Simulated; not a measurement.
# H_i (4-fold void) (−1) in a 72-atom cell of MgH2 (P4_2/mnm), part 2 of 2

Wanted: the geometry of H_i (4-fold void) at charge −1 in MgH2 (P4_2/mnm), and the states that it brings. We take a cell of 72 host atoms with 1 H put in.

Plane-wave PAW DFT, PBEsol; relaxation and single points of a defect supercell at fixed charge in a uniform background.

So far: The structure; Relaxation, PBEsol.

## Step 3: Levels and charges at this geometry

Level of this step: plane-wave PAW DFT, PBEsol; single point of a charged defect supercell on the structure relaxed with PBEsol.

This run also reports how far each state near the gap is spread.

Input file qm1.point/input.yaml:

```yaml
crystal:
  checkpoint: "../qm1.relax_smeared.run"
  host: checkpoint
total_charge: -1
basis:
  ecutwfc: 420
  xc_grid: 2
hamiltonian:
  xc: pbesol
kpoints:
  mp_grid: { grid: [1, 1, 1] }
scf:
  occupations: { method: fermi_dirac, width: 0.01 }
  max_iter: 100
output:
  forces: true
  eigenvalues: true
  charged_corrections:
    epsilon: [4.16, 4.16, 4.21]
    static_epsilon: [11.89, 11.89, 8.5]
    defect_position: [0.25, 0.0, 0.75]
  eigenstates: { localisation: true }
  populations: true
  band_densities: [{ bands: [v1, v1] }, { bands: [c1, c1] }]
  write_density: true
  write_potential: true
  volumetric_format: npy
checkpoint:
  read: "../qm1.relax_smeared.run"
  write: "../qm1.point.run"
  compress: false
  write_wavefunctions: false
  write_every: 100000
```

Command:

```bash
dft run input.yaml --threads 4 --pin off --max-ram 7536MiB --backend cpu --events-out ev --progress --plain --runs-dir out
```

Numbers of over 12 decimals in the logs are rounded to 6 here.

Output:

```text
[...]
crystal.checkpoint: the structure is that of <dir>, a `relax` run, at its step 6: its result, under pbesol at a charge of -1 e; 73 atoms read, 0 with a starting moment; crystal.structure_sha256 for this input is
[...]
Crystal: 73 atoms, lattice volume = 723.489 Å³
Basis set: ecut = 420 eV, 14111 PW (Γ), exchange–correlation on 120×120×128 points (8 copies of the dense FFT grid, shifted against one another)
Bands: 218, of which v1, the nominal top of the filled ones, is band 145 counted from 1 (144 counted from 0)
Symmetry: 1 space group operations
[...]
k-points: 1
[...]
SCF iter   1: F=—  HF=-46662.134144 eV  |F-HF|=—  |Δ(HF+E_count)|=         —  Δρ=1.92e-6  dr2=2.06e-8  ethr=2.24e-11  ⟨swp⟩=4.0  Hψ=530  notcnv=0
[...]
SCF iter   2: F=-46662.134144 eV  HF=-46662.134144 eV  |F-HF|=3.00e-9  |Δ(HF+E_count)|=   1.59e-9  Δρ=9.25e-7  dr2=6.09e-9  ethr=7.09e-12  ⟨swp⟩=6.0  Hψ=851  notcnv=0
SCF 1 converged in 2 iterations: F = -46662.134144 eV  dr2 = 6.09e-9
[...]
SCF converged after 2 iterations
Free energy (F): -46662.134144 eV
[...]
Internal energy: -46662.134144 eV  (E = F + TS)
E sigma→0 (E₀):  -46662.134144 eV
Fermi energy:    4.743248 eV
[...]
--- Forces (eV/Å), atoms counted from 1 ---
  atom   1  Mg    -0.00227900     0.00112506     0.00030585
  atom   2  Mg    -0.00165997     0.00070176     0.00218379
  [... 10 atoms left out ...]
  atom  13  Mg    -0.00417922    -0.00013691     0.00045658
  atom  14  Mg    -0.00163349    -0.00296519    -0.00383205
  [... 1 atom left out ...]
  atom  16  H      0.00323909     0.00275784     0.00372605
  atom  17  H     -0.00271479     0.00236046    -0.00248812
  [... 12 atoms left out ...]
  atom  30  H     -0.00182787     0.00044114    -0.00160812
  atom  31  Mg     0.00575908    -0.00220405     0.00110163
  [... 1 atom left out ...]
  atom  33  H      0.00098751    -0.00048490    -0.00019662
  [... 2 atoms left out ...]
  atom  36  H     -0.00074287    -0.00159786     0.00184858
  [... 13 atoms left out ...]
  atom  50  Mg    -0.00013038     0.00334746    -0.00043325
  [... 22 atoms left out ...]
  atom  73  H      0.00007493     0.00055131     0.00049898
  max |Σ_I F_I| component: 1.05e-5 eV/Å
[...]
F Makov-Payne    = n/a  (the rows are of the electrons' constant alone; dft place-levels tells what screens the charge)
[...]
--- Band table (eV) ---
[...]
--- Löwdin populations: 73 sites ---
  site symbol       q [e]
     0     Mg      8.5694
     1     Mg      8.5707
  [... 10 atoms left out ...]
    12     Mg      8.5597
    13     Mg      8.5597
  [... 1 atom left out ...]
    15      H      1.6653
    16      H      1.6655
  [... 12 atoms left out ...]
    29      H      1.6703
    30     Mg      8.5598
  [... 1 atom left out ...]
    32      H      1.6654
  [... 2 atoms left out ...]
    35      H      1.6656
  [... 13 atoms left out ...]
    49     Mg      8.5597
  [... 22 atoms left out ...]
    72      H      1.6996
  spilling = 0.007518 (of n_electrons = 290.000000)
--- Band densities, each state counted as filled ---
  window                                       electrons  max residual (eV)  cut levels
  bands: [v1, v1]                               2.000000             1.3e-9           0
  bands: [c1, c1]                               2.000000             2.1e-5           0
```

Elapsed: 2.4 s, on 4 threads of Arm Neoverse V2, shared host; peak memory 0.77 GiB.

States next to the filling edge at the first k-point, on the run's own zero (eigenstates.tsv). The participation number counts the atoms that a state is spread over, of 73; bands count from 0.

```csv
spin,band,energy (eV),occupation,participation,largest share on,share
both,139,1.640,2.00,31.3,H70,0.07
both,140,1.658,2.00,22.3,H53,0.08
both,141,1.778,2.00,26.0,H3,0.07
both,142,1.796,2.00,17.0,H36,0.14
both,143,1.796,2.00,16.9,H33,0.14
both,144,2.904,2.00,6.6,H73,0.34
both,145,6.583,0.00,57.9,H42,0.03
both,146,6.825,0.00,54.7,H73,0.04
both,147,6.826,0.00,54.7,H73,0.04
both,148,6.877,0.00,67.9,H73,0.03
both,149,6.954,0.00,43.2,H42,0.04
```

Under PBEsol at the zone centre alone, the highest filled state is spread over 7 of 73 atoms, and the lowest empty one, 3.68 eV above it, is spread over 58 of 73 atoms.

Löwdin populations of the atoms near the centre, and their excess over far atoms of the same element, which can also hold differences between inequivalent host sites (the log counts sites from 0):

```csv
atom,distance from the centre (Å),electrons,excess
H73,0.01,1.700,0.019
Mg31,2.14,8.560,-0.010
Mg50,2.15,8.560,-0.010
Mg14,2.15,8.560,-0.010
Mg13,2.16,8.560,-0.010
H33,2.29,1.665,-0.015
H16,2.29,1.665,-0.015
H17,2.30,1.665,-0.015
```

Smooth density of the highest filled band in the ac plane at fractional y = 0.000, through the centre, with atoms of Mg and H within 0.45 Å of it.

Values in Å⁻³, 13 rows by 16 columns, each cell a mean:
```
0.00 0.00 0.00 0.00 0.00 0.00 0.00 0.00 0.00 0.00 0.00 0.00 0.00 0.00 0.00 0.00
0.00 0.00 0.01 0.03 0.03 0.01 0.00 0.00 0.00 0.00 0.00 0.00 0.00 0.00 0.00 0.00
0.00 0.00 0.04 0.23 0.32 0.08 0.01 0.00 0.00 0.00 0.00 0.00 0.00 0.00 0.00 0.00
0.00 0.01 0.06 0.30 0.43 0.10 0.02 0.00 0.00 0.00 0.00 0.00 0.00 0.00 0.00 0.00
0.00 0.00 0.02 0.05 0.05 0.02 0.01 0.00 0.00 0.00 0.00 0.00 0.00 0.00 0.00 0.00
0.00 0.00 0.00 0.00 0.00 0.00 0.00 0.00 0.00 0.00 0.00 0.00 0.00 0.00 0.00 0.00
0.00 0.00 0.00 0.00 0.00 0.00 0.00 0.00 0.00 0.00 0.00 0.00 0.00 0.00 0.00 0.00
0.00 0.00 0.00 0.00 0.00 0.00 0.00 0.00 0.00 0.00 0.00 0.00 0.00 0.00 0.00 0.00
0.00 0.00 0.00 0.00 0.00 0.00 0.00 0.00 0.00 0.00 0.00 0.00 0.00 0.00 0.00 0.00
0.00 0.00 0.00 0.00 0.00 0.00 0.00 0.00 0.00 0.00 0.00 0.00 0.00 0.00 0.00 0.00
0.00 0.00 0.00 0.00 0.00 0.00 0.00 0.00 0.00 0.00 0.00 0.00 0.00 0.00 0.00 0.00
0.00 0.00 0.00 0.00 0.00 0.00 0.00 0.00 0.00 0.00 0.00 0.00 0.00 0.00 0.00 0.00
0.00 0.00 0.00 0.00 0.00 0.00 0.00 0.00 0.00 0.00 0.00 0.00 0.00 0.00 0.00 0.00
```
Columns run along a (9.0 Å), rows up along c (9.0 Å). Atoms in or near the plane, at fractional coordinates: Mg at (0.99, 0.00), Mg at (0.00, 0.34), Mg at (0.02, 0.68), Mg at (0.51, 0.00), Mg at (0.50, 0.34), Mg at (0.48, 0.68), H at (0.25, 0.75).

Smooth density of the lowest empty band in the ac plane at fractional y = 0.000, through the centre, with atoms of Mg and H within 0.45 Å of it.

Ten even steps from '0' (-0.33 × 1e-3 Å⁻³) to '9' (9.79 × 1e-3 Å⁻³), each cell a mean:
```
2356666666531237888888742
3344433334432357888888863
3322111112233467888888765
2210000000112356778887654
1000023200001234567766532
0000159520000123455554321
0000136310000012344443210
0000001000000001233332100
0000000000000000123321000
0001122211000000123321000
0002344432100000234432000
0013567653100001245542100
0014678764100001356653100
0014678764100002467764210
0013567653100013578876310
0112456542110014689986420
0012345432100024689987420
0001244431000014689986420
0001344431000014678876420
0012355532100024677776420
0123566653210124567765421
1135677765311124566665421
1246788876421125666666531
3357788877533336777777633
```
Columns run along a (9.0 Å), rows up along c (9.0 Å). Atoms in or near the plane, at fractional coordinates: Mg at (0.99, 0.00), Mg at (0.00, 0.34), Mg at (0.02, 0.68), Mg at (0.51, 0.00), Mg at (0.50, 0.34), Mg at (0.48, 0.68), H at (0.25, 0.75).

Valence density in the ac plane at fractional y = 0.000, through the centre, with atoms of Mg and H within 0.45 Å of it. It is the smooth field of the valence electrons, not physical close to the nuclei.

Values in e/Å³, 13 rows by 16 columns, each cell a mean:
```
 5  0  0  0  0  0  0  2  6  1  0  0  0  0  0  4
 0  0  0  0  0  0  0  0  0  0  0  0  0  0  0  0
 0  0  0  0  1  0  0  0  0  0  0  0  0  0  0  0
10  2  0  1  1  0  1  8  5  0  0  0  0  0  0  2
14  3  0  0  0  0  1 12  7  0  0  0  0  0  0  2
 0  0  0  0  0  0  0  0  0  0  0  0  0  0  0  0
 0  0  0  0  0  0  0  0  0  0  0  0  0  0  0  0
 2  0  0  0  0  0  0  1  2  0  0  0  0  0  0  1
17  1  0  0  0  0  0 10 16  1  0  0  0  0  0  9
 1  0  0  0  0  0  0  1  1  0  0  0  0  0  0  1
 0  0  0  0  0  0  0  0  0  0  0  0  0  0  0  0
 0  0  0  0  0  0  0  0  0  0  0  0  0  0  0  0
12  1  0  0  0  0  0  6 15  1  0  0  0  0  0 10
```
Columns run along a (9.0 Å), rows up along c (9.0 Å). Atoms in or near the plane, at fractional coordinates: Mg at (0.99, 0.00), Mg at (0.00, 0.34), Mg at (0.02, 0.68), Mg at (0.51, 0.00), Mg at (0.50, 0.34), Mg at (0.48, 0.68), H at (0.25, 0.75).

From the caveats of place-levels on the PBEsol run of this state at the zone centre alone, each cut to its opening words:

- charge −1: it parts from the run at its places by a charge that spreads by about 1.6 Å along one vector (1.6 Å or more is wide), by its potential at epsilon [4.16, 4.16, [...]
- charge −1: its only k-point is the zone centre, where a defect's energies can be off by tenths of an eV or more
- charge −1: its displacements don't fall off away from the defect: farther atoms stand 0.066 Å off the host's places

## Step 4: Outcome

```
charge                                                                 : −1
total moment                                                           : none, the run has no spin polarisation
energy gained in the first finished relaxation of this state as set up : 2.08 eV, from the start as set up
largest displacement from the places given at the start                : 0.52 Å
neighbours of H73                                                      : Mg 2.14, Mg 2.15, Mg 2.15, Mg 2.16, H 2.29, H 2.29, H 2.29, H 2.30 Å
highest filled state at the first k-point                              : spread over 7 of 73 atoms
lowest empty state at the first k-point                                : 3.68 eV above it, spread over 58 of 73 atoms
```

**Reading.** At charge −1 the cell relaxes by 2.08 eV from its start (a figure that depends in part on that start) in its first finished relaxation; after the last one (PBEsol) atoms stand up to 0.52 Å from the places given at the start; at the first k-point the highest filled state is spread over 7 of 73 atoms and the lowest empty one lies 3.68 eV above it. place-levels (PBEsol) holds charge −1 at 0 μB, and puts (+1/−1) at 2.45 eV above the valence top, with a gap of 3.47 eV. The energy fell by 2.082 eV from the randomly displaced start; against the sites as typed, H36 ends farthest off, by 0.52 Å, once the mean shift is taken out. Against a neutral run at the same places, place-levels reads the difference in charge as wide (1.57 Å where it is widest against the cell, wide from 1.55 Å); the carrier so read can be that of either run. What this leaves open: sampling at the zone centre alone can move energies of charged and open-shell states by tenths of an eV or more in cells of this size; the images are only 9.0 Å apart; PBEsol makes the gap too small and tends to spread out bound carriers.

[Logs are printed without paths, hosts, clocks, repeated set-up lines and the standing remarks that a program may print on its own settings, such as how far it seeks lower states.]

[Hosts, paths, dates, database ids (printed as entryN), source tags and the programs' standing remarks are cut or masked in the printed files.]

[A defect's name tells the site on which it was built; relaxed atoms can leave that site.]

[For some hosts the program warned that the k-mesh of the response run may be too coarse for force constants and the static dielectric constant; such warnings are not shown here.]
